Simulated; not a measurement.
# MnSe in P6_3/mmc, not its usual structure: exchange against strain, a fit and a prediction

How does one exchange coupling of MnSe in P6_3/mmc, not its usual structure follow strain? One row of the series is withheld as a test of the fit.

Main program and level: unnamed code; PBEsol with U = 4 eV on Mn d; plane-wave spin-polarised DFT, collinear, PAW, exchange couplings from one run's states; PAW set soft_1.

In doubt: warnings of the run leave room for a lower electronic state (in some of the runs), so energies may not be the lowest and differences between runs may mislead.

### 1. The starting structure

It takes space group P6_3/mmc (No. 194, hexagonal). Conventional cell: a = 3.859 Å, b = 3.859 Å, c = 5.972 Å, α = 90.00°, β = 90.00°, γ = 120.00°. Nearest to Mn lie 6 Se at 2.68 Å and 2 Mn at 2.99 Å. Nearest to Se lie 6 Mn at 2.68 Å. Farther neighbours and most contacts between anions are not listed.

Structure file:

```cif
data_structure
_symmetry_space_group_name_H-M 'P6_3/mmc'
_symmetry_Int_Tables_number 194
_cell_length_a 3.8594
_cell_length_b 3.8594
_cell_length_c 5.9724
_cell_angle_alpha 90.000
_cell_angle_beta 90.000
_cell_angle_gamma 120.000
_cell_volume 77.04
loop_
_atom_site_label
_atom_site_type_symbol
_atom_site_symmetry_multiplicity
_atom_site_Wyckoff_symbol
_atom_site_fract_x
_atom_site_fract_y
_atom_site_fract_z
_atom_site_occupancy
Mn1 Mn 2 a 0.00000 0.00000 0.00000 1
Se1 Se 2 d 0.66667 0.33333 0.25000 1
```

### 2. The reference run

input.yaml reads:

```yaml
crystal:
  lattice:
    - [3.8593697997, 0.0, 0.0]
    - [-1.9296848998, 3.3423122891, 0.0]
    - [0.0, 0.0, 5.972411]
  atoms:
    - { symbol: Mn, position: [0.0, 0.0, 0.0], spin: 4.4 }
    - { symbol: Mn, position: [0.0, 0.0, 0.5], spin: -4.4 }
    - { symbol: Se, position: [0.66666667, 0.33333333, 0.25] }
    - { symbol: Se, position: [0.33333333, 0.66666667, 0.75] }
magnetization:
  spin_polarized: true
kpoints:
  mp_grid: { grid: [8, 8, 6] }
  band_path:
    path:
      - [0.0, 0.0, 0.0]
      - [0.5, 0.0, 0.0]
      - [0.3333333333, 0.3333333333, 0.0]
      - [0.0, 0.0, 0.0]
      - [0.0, 0.0, 0.5]
      - [0.5, 0.0, 0.5]
      - [0.3333333333, 0.3333333333, 0.5]
    npoints: 11
hamiltonian:
  xc: pbesol
  hubbard:
    sites: [{ species: Mn, l: d, u_eff: 4.0, starting_ns: occupation_matrices }]
    projectors: ortho-atomic
  pseudopotentials: { kind: paw, paw: { folder: soft_1 }, xc_functional: pbe }
scf:
  occupations: { method: fermi_dirac, width: 0.05 }
  lower_state_search: "off"
output:
  write_bands: true
  eigenstates:
    nscf_kmesh: { grid: [8, 8, 6] }
    top_band: c62
    exchange_couplings: { magnetic: [{ species: Mn }] }
checkpoint:
  read: ground.run
```

Run with:

```
dft run input.yaml --threads 4 --pin off --max-ram 8192MiB --backend cpu --events-out ev --progress --plain --runs-dir out
```

Numbers of over 12 decimals in the logs are rounded to 6 here.

Log:

```text
[...]
k-point 1 ↑: bands = [... 27 lower, 9.3919, 9.8601, 10.2815, 10.2815, 12.9946, 13.5314, 13.5314, 13.8149, ... 8 higher]
  k-point 2 ↑: bands = [... 27 lower, 9.1096, 9.1096, 10.6482, 10.6482, 12.7817, 13.4568, 13.4568, 14.4155, ... 8 higher]
  k-point 49 ↓: bands = [... 27 lower, 7.2094, 7.2131, 9.8965, 10.1134, 13.3847, 13.9222, 14.0282, 14.2491, ... 8 higher]
Occupation matrices written to <dir>
[key lines of the parts left out:]
SCF converged after 12 iterations
Magnetization: 0.0000 μB (31.0000 up, 31.0000 down)
Free energy (F): -18585.275812 eV
Fermi energy:    11.632590 eV
```

Wall time 3.3 min (4 threads of Arm Neoverse V2, shared host); peak memory 1.9 GiB.

The state is antiferromagnetic, the couplings are taken by the formula for constrained moments, and E = −Σ J_ij e_i·e_j over ordered pairs of unit vectors. The series follows the Mn–Mn pairs at 2.99 Å that are the strongest in this run. The other runs scale the cell and the atoms with it by 1 + ε, without relaxing, and converge the same order anew.

### 3. The series

| strain ε (%) | J (meV) | mean-field temperature (K) | largest moment (μB) | cheapest rotation on the mesh | gap |
| --- | --- | --- | --- | --- | --- |
| -4 | -23.85 | 711 | 4.23 | not negative | open |
| -2 | -18.99 | 558 | 4.32 | not negative | open |
| -1 | ? | ? | ? | ? | ? |
| 0 | -15.27 | 438 | 4.39 | not negative | open |
| +1 | -13.72 | 387 | 4.43 | not negative | open |
| +2 | -12.36 | 342 | 4.46 | not negative | open |
| +4 | -10.13 | 267 | 4.52 | not negative | open |

The cheapest rotation is the lowest energy of a small turn of the moments; a negative one marks a state that is not the lowest by its couplings. Wanted: J at strain ε = -1 %.

### 4. The fit

J is a net of several terms, and no law is assured; as a first guess try a power of the distance, |J| ∝ d^(−n), a straight line of ln|J| against ln(1 + ε): ln|J| = a + b ln(1 + ε), with n = −b.

| x = ln(1 + ε) | y = ln\|J\| | x − x̄ | y − ȳ | fit |
| --- | --- | --- | --- | --- |
| -0.04082 | 3.172 | -0.0421 | 0.457 | 3.167 |
| -0.02020 | 2.944 | -0.0215 | 0.229 | 2.946 |
| 0 | 2.726 | -0.00132 | 0.0108 | 2.729 |
| 0.009950 | 2.619 | 0.00863 | -0.0962 | 2.623 |
| 0.01980 | 2.514 | 0.0185 | -0.201 | 2.517 |
| 0.03922 | 2.316 | 0.0379 | -0.400 | 2.309 |

With x̄ = 0.001325 and ȳ = 2.715, least squares gives b = Σ(x − x̄)(y − ȳ)/Σ(x − x̄)² = -10.72 and a = ȳ − b x̄ = 2.729. At x = -0.01005 the line gives y = 2.837, so J = -17.1 meV.

### 5. Outcome

```yaml
j_predicted_by_the_fit: -17.1 meV
j_of_the_withheld_run: -17.0 meV
mean_field_temperature_of_the_withheld_run: 494 K
largest_moment_of_the_withheld_run: 4.35 μB
its_cheapest_rotation_and_gap: not negative, open
```

In words: The fit predicts -17.1 meV, and the withheld run gave -17.0 meV: a miss of under 1 %. The line holds the rows used within 1 % of J.

What this leaves open: Computed site moments are counted inside spheres whose size follows the cell. Atoms were strained with the cell and not relaxed. Temperatures are mean-field values for classical spins, which lie above the model's own transition. Against total energies, these couplings put the other orders at 33 meV («antiferro q=(0,1/2,0) +−−+», self-consistent 35), 58 meV («antiferro q=(0,1/2,1/2) +−+−», self-consistent 57), 79 meV («antiferro q=(0,1/2,0) +−+−», self-consistent 78) and 122 meV («ferro ++», self-consistent 136) a magnetic atom above «antiferro +−» (free energies at a smearing of 0.05 eV; pairs out to 11.8 Å, the last 1 Å of which moves the sums by up to 0.50 meV; q in fractions of the reciprocal vectors of the smallest cell). The cell is a computed entry of a database, at its computed volume; whether it is the phase that this substance takes at low temperature was not checked, so the results belong to this structure alone. The program's own search for lower states was off in the run that this rests on.

[Logs and program files are shortened in this print: banners, set-up blocks, solver, clock and traceback lines can be left out without a mark of their own.]

[Logs are printed without paths, hosts, clocks, repeated set-up lines and the standing remarks that a program may print on its own settings, such as how far it seeks lower states.]

[Hosts, paths, dates, database ids (printed as entryN), source tags and the programs' standing remarks are cut or masked in the printed files.]

[Where a cell is said to come from a database of computed structures, the database is the Materials Project.]
